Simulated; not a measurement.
# ZnSe (Stilleite) under uniaxial strain along [110], part 2 of 3

How do the gap, the valleys and the masses of ZnSe (Stilleite) change under stress along [110]?

DFT r2SCAN, spin-orbit coupling, plane waves, PAW; PAW set soft_1.

So far, gap on the ground-state mesh (eV): step 2 (tight relaxation) 1.74; step 4 (band edges, strain +0 %) 1.74; step 6 (band edges, strain -0.5 %) 1.74; step 8 (band edges, strain +0.5 %) 1.72.

## Step 10: Band edges, strain -1 %

File input.yaml:

```yaml
crystal:
  lattice:
    - [-0.0140835088, 2.8191864295, 2.8497968612]
    - [2.8191864295, -0.0140835088, 2.8497968612]
    - [2.8051029207, 2.8051029207, 0.0]
  atoms:
    - { symbol: Zn, position: [0.0008488399, 0.0008488399, -0.0008488399] }
    - { symbol: Se, position: [0.7491511601, 0.7491511601, 0.7508488399] }
kpoints:
  mp_grid: { grid: [6, 6, 6] }
hamiltonian:
  xc: r2scan
  pseudopotentials: { kind: paw_fr, paw: { folder: soft_1 } }
scf:
  occupations: { method: gaussian, width: 0.01 }
  n_extra_bands: 16
output:
  eigenvalues: true
  eigenstates:
    kpoints:
      - [0.0, 0.0, 0.0]
      - [-1.7932e-05, 0.0035895, 0.003571568]
      - [0.0035895, -1.7932e-05, 0.003571568]
      - [0.003628474, 0.003628474, 0.0]
      - [0.00252548, 0.00252548, 0.00505096]
      - [-0.002550839, 0.002550839, 0.0]
      - [0.002553039, 0.005103878, 0.00252548]
      - [-0.002578398, -2.7559e-05, 0.00252548]
      [... 98 more points cut here ...]
magnetization:
  noncollinear: true
  spin_orbit: true
checkpoint:
  read: start.run
  write: ck
  compress: false
  write_wavefunctions: false
  write_every: 100000
```

Command:

```sh
dft run input.yaml --threads 4 --pin off --max-ram 9216MiB --backend cpu --events-out ev --progress --plain --runs-dir out
```

Numbers of over 12 decimals in the logs are rounded to 6 here.

The program printed:

```text
[...]
Crystal: 2 atoms, lattice volume = 45.298 Å³
Basis set: ecut = 500 eV, 1163 PW (Γ), exchange–correlation on 120×120×120 points (64 copies of the dense FFT grid, shifted against one another)
Bands: 44, of which v1, the nominal top of the filled ones, is band 28 counted from 1 (27 counted from 0)
Symmetry: 4 space group operations + 4 with time reversal
[...]
k-point 0: bands = [... 24 lower, 6.3921, 6.3921, 6.4407, 6.4407, 8.1708, 8.1708, 12.4982, 12.4982, ... 12 higher]
  k-point 1: bands = [... 24 lower, 5.9063, 5.9122, 6.1340, 6.1463, 9.3583, 9.3590, 12.6798, 12.6920, ... 12 higher]
  k-point 2: bands = [... 24 lower, 5.4631, 5.4651, 5.6851, 5.6972, 9.4617, 9.4626, 13.2087, 13.2091, ... 12 higher]
  k-point 45: bands = [... 24 lower, 3.9788, 3.9788, 4.1816, 4.1816, 9.6435, 9.6435, 10.2493, 10.2493, ... 12 higher]
[key lines of the parts left out:]
SCF converged after 3 iterations
Magnetization: |M| = 0.0000 μB,  M = (+0.0000, +0.0000, +0.0000) μB
Free energy (F): -8799.993575 eV
Fermi energy:    7.305738 eV
```

It took 28 s on 4 threads of Intel Xeon at 2.70GHz, shared host; peak memory 0.81 GiB; 1.8 min of CPU time.

Principal masses from central differences at 0.008 and 0.03 1/Å; none where several bands meet, where no mass tensor could be fitted or where the gap at the point is too small for a parabola; none for the valence maximum, since another band lies close below it and the curvature changes within a few kT or between the two step lengths. Band extrema:

```
      band  point  k1  k2  k3  valleys in the zone  degeneracy  E - E_VBM (eV)  direct gap there (eV)  m1 (m_e)  m2 (m_e)  m3 (m_e)  DOS mass of one valley (m_e)  conductivity mass (m_e)  non-parabolicity (1/eV)
conduction      Γ   0   0   0                    1           2            1.73                   1.73     0.121     0.124     0.125                         0.123                    0.123                        -
   valence      Γ   0   0   0                    1           2               0                   1.73         -         -         -                             -                        -                        -
```

The gap is 1.730 eV, -9 meV against the first member of the series.

## Step 11: Cell, strain +1 %

The cell differs from the one that the last finished run ended in (c 3.967 → 4.047 Å, α 60.3 → 59.7°, β 60.3 → 59.7°; other edges change by under 0.2 %).

input.yaml, the sections that differ from step 10:

```yaml
crystal:
  lattice:
    - [0.0139898796, 2.847781787, 2.8163465754]
    - [2.847781787, 0.0139898796, 2.8163465754]
    - [2.8617716666, 2.8617716666, 0.0]
  atoms:
    - { symbol: Zn, position: [0.0, 0.0, 0.0] }
    - { symbol: Se, position: [0.75, 0.75, 0.75] }
scf:
  occupations: { method: gaussian, width: 0.02 }
output:
  forces: true
  stress: true
  eigenvalues: true
relax:
  adjacent_minimum: "off"
  f_tol: 0.001
  max_steps: 60
# kpoints, hamiltonian, magnetization: as in step 10
# checkpoint: removed
```

The program printed:

```text
[...]
Crystal: 2 atoms, lattice volume = 45.679 Å³
Basis set: ecut = 500 eV, 1183 PW (Γ), exchange–correlation on 120×120×120 points (64 copies of the dense FFT grid, shifted against one another)
Bands: 36, of which v1, the nominal top of the filled ones, is band 28 counted from 1 (27 counted from 0)
[...]
k-point 45: bands = [... 24 lower, 3.8195, 3.8195, 4.0177, 4.0177, 9.4769, 9.4769, 9.9937, 9.9937, ... 4 higher]
--- Relaxed structure (4 steps of the walk, 4 accepted, 0 SCFs on fresh bases) ---
  F+E_penalty+E_count = -8799.99359914 eV   max|allowed force component| = 3.893e-4 eV/Å
  atoms:
    - { symbol: Zn, position: [-0.000822088, -0.000822088, 0.000822088] }
    - { symbol: Se, position: [0.750822, 0.750822, 0.749178] }
[key lines of the parts left out:]
SCF converged after 2 iterations
Magnetization: |M| = 0.0000 μB,  M = (+0.0000, +0.0000, +0.0000) μB
Free energy (F): -8799.993599 eV
Fermi energy:    7.172506 eV
P = ⅓ Tr σ = -0.2694 GPa (-2.694 kbar)
```

It took 43 s on 4 threads; peak memory 0.82 GiB; 2.6 min of CPU time.

With a free strain of +0.01 % and -0.60 %, built into this cell, the stress on the free axes is gone.

## Step 12: Band edges, strain +1 %

File input.yaml:

```yaml
crystal:
  lattice:
    - [0.0139898796, 2.847781787, 2.8163465754]
    - [2.847781787, 0.0139898796, 2.8163465754]
    - [2.8617716666, 2.8617716666, 0.0]
  atoms:
    - { symbol: Zn, position: [-0.0008220875, -0.0008220875, 0.0008220875] }
    - { symbol: Se, position: [0.7508220875, 0.7508220875, 0.7491779125] }
kpoints:
  mp_grid: { grid: [6, 6, 6] }
hamiltonian:
  xc: r2scan
  pseudopotentials: { kind: paw_fr, paw: { folder: soft_1 } }
scf:
  occupations: { method: gaussian, width: 0.01 }
  n_extra_bands: 16
output:
  eigenvalues: true
  eigenstates:
    kpoints:
      - [0.0, 0.0, 0.0]
      - [1.7812e-05, 0.003625908, 0.003643721]
      - [0.003625908, 1.7812e-05, 0.003643721]
      - [0.003585884, 0.003585884, 0.0]
      - [0.0025765, 0.0025765, 0.005152999]
      - [-0.002551309, 0.002551309, 0.0]
      - [0.002548198, 0.005099507, 0.0025765]
      - [-0.002523007, 2.8302e-05, 0.0025765]
      [... 98 more points cut here ...]
magnetization:
  noncollinear: true
  spin_orbit: true
checkpoint:
  read: start.run
  write: ck
  compress: false
  write_wavefunctions: false
  write_every: 100000
```

The program printed:

```text
[...]
Crystal: 2 atoms, lattice volume = 45.679 Å³
Basis set: ecut = 500 eV, 1183 PW (Γ), exchange–correlation on 120×120×120 points (64 copies of the dense FFT grid, shifted against one another)
Bands: 44, of which v1, the nominal top of the filled ones, is band 28 counted from 1 (27 counted from 0)
Symmetry: 4 space group operations + 4 with time reversal
[...]
k-point 0: bands = [... 24 lower, 6.2827, 6.2827, 6.3232, 6.3232, 8.0218, 8.0218, 12.3911, 12.3911, ... 12 higher]
  k-point 1: bands = [... 24 lower, 5.8213, 5.8269, 6.0509, 6.0628, 9.2441, 9.2448, 12.5100, 12.5211, ... 12 higher]
  k-point 2: bands = [... 24 lower, 5.3926, 5.3944, 5.6167, 5.6284, 9.3981, 9.3990, 13.1415, 13.1415, ... 12 higher]
  k-point 45: bands = [... 24 lower, 3.8195, 3.8195, 4.0177, 4.0177, 9.4769, 9.4769, 9.9937, 9.9937, ... 12 higher]
[key lines of the parts left out:]
SCF converged after 3 iterations
Magnetization: |M| = 0.0000 μB,  M = (+0.0000, +0.0000, +0.0000) μB
Free energy (F): -8799.993599 eV
Fermi energy:    7.172506 eV
```

It took 26 s on 4 threads; peak memory 0.81 GiB.

Principal masses from central differences at 0.008 and 0.03 1/Å; none where several bands meet, where no mass tensor could be fitted or where the gap at the point is too small for a parabola; none for the valence maximum, since another band lies close below it and the curvature changes within a few kT or between the two step lengths. Band extrema:

```
      band  point  k1  k2  k3  valleys in the zone  degeneracy  E - E_VBM (eV)  direct gap there (eV)  m1 (m_e)  m2 (m_e)  m3 (m_e)  DOS mass of one valley (m_e)  conductivity mass (m_e)  non-parabolicity (1/eV)
conduction      Γ   0   0   0                    1           2           1.699                  1.699      0.12     0.122     0.124                         0.122                    0.122                      0.6
   valence      Γ   0   0   0                    1           2               0                  1.699         -         -         -                             -                        -                        -
```

The gap is 1.699 eV, -40 meV against the first member of the series.

## Step 13: Cell, strain -1.5 %

The cell differs from the one that the last finished run ended in (c 4.047 → 3.947 Å, α 59.7 → 60.5°, β 59.7 → 60.5°; other edges change by under 0.2 %).

input.yaml, the sections that differ from step 12:

```yaml
crystal:
  lattice:
    - [-0.0210526056, 2.8119883399, 2.85814463]
    - [2.8119883399, -0.0210526056, 2.85814463]
    - [2.7909357343, 2.7909357343, 0.0]
  atoms:
    - { symbol: Zn, position: [0.0, 0.0, 0.0] }
    - { symbol: Se, position: [0.75, 0.75, 0.75] }
scf:
  occupations: { method: gaussian, width: 0.02 }
output:
  forces: true
  stress: true
  eigenvalues: true
relax:
  adjacent_minimum: "off"
  f_tol: 0.001
  max_steps: 60
# kpoints, hamiltonian, magnetization: as in step 12
# checkpoint: removed
```

The program printed:

```text
[...]
Crystal: 2 atoms, lattice volume = 45.198 Å³
Basis set: ecut = 500 eV, 1163 PW (Γ), exchange–correlation on 120×120×120 points (64 copies of the dense FFT grid, shifted against one another)
Bands: 36, of which v1, the nominal top of the filled ones, is band 28 counted from 1 (27 counted from 0)
[...]
k-point 45: bands = [... 24 lower, 4.0052, 4.0052, 4.2417, 4.2417, 9.6741, 9.6741, 10.3300, 10.3300, ... 4 higher]
--- Relaxed structure (4 steps of the walk, 4 accepted, 0 SCFs on fresh bases) ---
  F+E_penalty+E_count = -8799.99207563 eV   max|allowed force component| = 6.511e-4 eV/Å
  atoms:
    - { symbol: Zn, position: [0.00127642, 0.00127642, -0.00127642] }
    - { symbol: Se, position: [0.748724, 0.748724, 0.751276] }
[key lines of the parts left out:]
SCF converged after 2 iterations
Magnetization: |M| = 0.0000 μB,  M = (+0.0000, +0.0000, +0.0000) μB
Free energy (F): -8799.992076 eV
Fermi energy:    7.347046 eV
P = ⅓ Tr σ = 0.4208 GPa (4.208 kbar)
```

Run time: 43 s. Hardware: 4 threads; peak memory 0.82 GiB.

With a free strain of -0.01 % and +0.87 %, built into this cell, the stress on the free axes is gone.

## Step 14: Band edges, strain -1.5 %

File input.yaml:

```yaml
crystal:
  lattice:
    - [-0.0210526056, 2.8119883399, 2.85814463]
    - [2.8119883399, -0.0210526056, 2.85814463]
    - [2.7909357343, 2.7909357343, 0.0]
  atoms:
    - { symbol: Zn, position: [0.0012764217, 0.0012764217, -0.0012764217] }
    - { symbol: Se, position: [0.7487235783, 0.7487235783, 0.7512764217] }
kpoints:
  mp_grid: { grid: [6, 6, 6] }
hamiltonian:
  xc: r2scan
  pseudopotentials: { kind: paw_fr, paw: { folder: soft_1 } }
scf:
  occupations: { method: gaussian, width: 0.01 }
  n_extra_bands: 16
output:
  eigenvalues: true
  eigenstates:
    kpoints:
      - [0.0, 0.0, 0.0]
      - [-2.6805e-05, 0.003580335, 0.00355353]
      - [0.003580335, -2.6805e-05, 0.00355353]
      - [0.003639103, 0.003639103, 0.0]
      - [0.002512725, 0.002512725, 0.00502545]
      - [-0.002550633, 0.002550633, 0.0]
      - [0.00255428, 0.005104913, 0.002512725]
      - [-0.002592188, -4.1555e-05, 0.002512725]
      [... 98 more points cut here ...]
magnetization:
  noncollinear: true
  spin_orbit: true
checkpoint:
  read: start.run
  write: ck
  compress: false
  write_wavefunctions: false
  write_every: 100000
```

The program printed:

```text
[...]
Crystal: 2 atoms, lattice volume = 45.198 Å³
Basis set: ecut = 500 eV, 1163 PW (Γ), exchange–correlation on 120×120×120 points (64 copies of the dense FFT grid, shifted against one another)
Bands: 44, of which v1, the nominal top of the filled ones, is band 28 counted from 1 (27 counted from 0)
Symmetry: 4 space group operations + 4 with time reversal
[...]
k-point 0: bands = [... 24 lower, 6.4099, 6.4099, 6.4860, 6.4860, 8.2081, 8.2081, 12.5091, 12.5091, ... 12 higher]
  k-point 1: bands = [... 24 lower, 5.9278, 5.9368, 6.1565, 6.1689, 9.3870, 9.3880, 12.7127, 12.7307, ... 12 higher]
  k-point 2: bands = [... 24 lower, 5.4817, 5.4846, 5.7050, 5.7173, 9.4789, 9.4803, 13.2164, 13.2172, ... 12 higher]
  k-point 45: bands = [... 24 lower, 4.0052, 4.0052, 4.2417, 4.2417, 9.6741, 9.6741, 10.3300, 10.3300, ... 12 higher]
[key lines of the parts left out:]
SCF converged after 3 iterations
Magnetization: |M| = 0.0000 μB,  M = (+0.0000, +0.0000, +0.0000) μB
Free energy (F): -8799.992076 eV
Fermi energy:    7.347047 eV
```

Elapsed: 25 s, on 4 threads; peak memory 0.81 GiB; 97 s of CPU time.

Principal masses from central differences at 0.008 and 0.03 1/Å; none where several bands meet, where no mass tensor could be fitted or where the gap at the point is too small for a parabola; none for the valence maximum, since another band lies close below it and the curvature changes within a few kT or between the two step lengths. Band extrema:

```
      band  point  k1  k2  k3  valleys in the zone  degeneracy  E - E_VBM (eV)  direct gap there (eV)  m1 (m_e)  m2 (m_e)  m3 (m_e)  DOS mass of one valley (m_e)  conductivity mass (m_e)  non-parabolicity (1/eV)
conduction      Γ   0   0   0                    1           2           1.722                  1.722      0.12     0.124     0.127                         0.124                    0.124                     0.59
   valence      Γ   0   0   0                    1           2               0                  1.722         -         -         -                             -                        -                        -
```

The gap is 1.722 eV, -17 meV against the first member of the series.

## Step 15: Cell, strain +1.5 %

The cell differs from the one that the last finished run ended in (c 3.947 → 4.067 Å, α 60.5 → 59.5°, β 60.5 → 59.5°; other edges change by under 0.2 %).

input.yaml, the sections that differ from step 14:

```yaml
crystal:
  lattice:
    - [0.0209325977, 2.8550062553, 2.8077820612]
    - [2.8550062553, 0.0209325977, 2.8077820612]
    - [2.8759388531, 2.8759388531, 0.0]
  atoms:
    - { symbol: Zn, position: [0.0, 0.0, 0.0] }
    - { symbol: Se, position: [0.75, 0.75, 0.75] }
scf:
  occupations: { method: gaussian, width: 0.02 }
output:
  forces: true
  stress: true
  eigenvalues: true
relax:
  adjacent_minimum: "off"
  f_tol: 0.001
  max_steps: 60
# kpoints, hamiltonian, magnetization: as in step 14
# checkpoint: removed
```

The program printed:

```text
[...]
Crystal: 2 atoms, lattice volume = 45.770 Å³
Basis set: ecut = 500 eV, 1195 PW (Γ), exchange–correlation on 120×120×120 points (64 copies of the dense FFT grid, shifted against one another)
Bands: 36, of which v1, the nominal top of the filled ones, is band 28 counted from 1 (27 counted from 0)
[...]
k-point 45: bands = [... 24 lower, 3.7669, 3.7669, 3.9937, 3.9937, 9.4219, 9.4219, 9.9473, 9.9473, ... 4 higher]
--- Relaxed structure (4 steps of the walk, 4 accepted, 0 SCFs on fresh bases) ---
  F+E_penalty+E_count = -8799.99219668 eV   max|allowed force component| = 5.923e-4 eV/Å
  atoms:
    - { symbol: Zn, position: [-0.00122157, -0.00122157, 0.00122157] }
    - { symbol: Se, position: [0.751222, 0.751222, 0.748778] }
[key lines of the parts left out:]
SCF converged after 2 iterations
Magnetization: |M| = 0.0000 μB,  M = (+0.0000, +0.0000, +0.0000) μB
Free energy (F): -8799.992197 eV
Fermi energy:    7.145336 eV
P = ⅓ Tr σ = -0.3994 GPa (-3.994 kbar)
```

The job ended after 44 s (4 threads; peak memory 0.82 GiB).

With a free strain of +0.02 % and -0.91 %, built into this cell, the stress on the free axes is gone.

## Step 16: Band edges, strain +1.5 %

File input.yaml:

```yaml
crystal:
  lattice:
    - [0.0209325977, 2.8550062553, 2.8077820612]
    - [2.8550062553, 0.0209325977, 2.8077820612]
    - [2.8759388531, 2.8759388531, 1.0e-10]
  atoms:
    - { symbol: Zn, position: [-0.001221568, -0.001221568, 0.001221568] }
    - { symbol: Se, position: [0.751221568, 0.751221568, 0.748778432] }
kpoints:
  mp_grid: { grid: [6, 6, 6] }
hamiltonian:
  xc: r2scan
  pseudopotentials: { kind: paw_fr, paw: { folder: soft_1 } }
scf:
  occupations: { method: gaussian, width: 0.01 }
  n_extra_bands: 16
output:
  eigenvalues: true
  eigenstates:
    kpoints:
      - [0.0, 0.0, 0.0]
      - [2.6652e-05, 0.003635107, 0.003661759]
      - [0.003635107, 2.6652e-05, 0.003661759]
      - [0.003574979, 0.003574979, 0.0]
      - [0.002589255, 0.002589255, 0.005178509]
      - [-0.002551563, 0.002551563, 0.0]
      - [0.002546738, 0.005098301, 0.002589255]
      - [-0.002509046, 4.2517e-05, 0.002589255]
      [... 98 more points cut here ...]
magnetization:
  noncollinear: true
  spin_orbit: true
checkpoint:
  read: start.run
  write: ck
  compress: false
  write_wavefunctions: false
  write_every: 100000
```

The program printed:

```text
[...]
Crystal: 2 atoms, lattice volume = 45.770 Å³
Basis set: ecut = 500 eV, 1195 PW (Γ), exchange–correlation on 120×120×120 points (64 copies of the dense FFT grid, shifted against one another)
Bands: 44, of which v1, the nominal top of the filled ones, is band 28 counted from 1 (27 counted from 0)
Symmetry: 4 space group operations + 4 with time reversal
[...]
k-point 0: bands = [... 24 lower, 6.2484, 6.2484, 6.3062, 6.3062, 7.9845, 7.9845, 12.3513, 12.3513, ... 12 higher]
  k-point 1: bands = [... 24 lower, 5.7999, 5.8083, 6.0314, 6.0433, 9.2151, 9.2162, 12.4604, 12.4761, ... 12 higher]
  k-point 2: bands = [... 24 lower, 5.3753, 5.3779, 5.6020, 5.6136, 9.3828, 9.3841, 13.1188, 13.1188, ... 12 higher]
  k-point 45: bands = [... 24 lower, 3.7669, 3.7669, 3.9937, 3.9937, 9.4219, 9.4219, 9.9473, 9.9473, ... 12 higher]
[key lines of the parts left out:]
SCF converged after 3 iterations
Magnetization: |M| = 0.0000 μB,  M = (+0.0000, +0.0000, +0.0000) μB
Free energy (F): -8799.992197 eV
Fermi energy:    7.145336 eV
```

It took 31 s on 4 threads; peak memory 0.81 GiB; 1.9 min of CPU time.

Principal masses from central differences at 0.008 and 0.03 1/Å; none where several bands meet, where no mass tensor could be fitted or where the gap at the point is too small for a parabola; none for the valence maximum, since another band lies close below it and the curvature changes within a few kT or between the two step lengths. Band extrema:

```
      band  point  k1  k2  k3  valleys in the zone  degeneracy  E - E_VBM (eV)  direct gap there (eV)  m1 (m_e)  m2 (m_e)  m3 (m_e)  DOS mass of one valley (m_e)  conductivity mass (m_e)  non-parabolicity (1/eV)
conduction      Γ   0   0   0                    1           2           1.678                  1.678     0.119     0.121     0.125                         0.121                    0.121                     0.65
   valence      Γ   0   0   0                    1           2               0                  1.678         -         -         -                             -                        -                        -
```

The gap is 1.678 eV, -60 meV against the first member of the series.

(Continued in part 3 of 3.)

[Launcher and loader lines and one remark on files are left out of these logs.]

[Logs are printed without paths, hosts, clocks, repeated set-up lines and the standing remarks that a program may print on its own settings, such as how far it seeks lower states.]

[Hosts, paths, dates, database ids (printed as entryN), source tags and the programs' standing remarks are cut or masked in the printed files.]
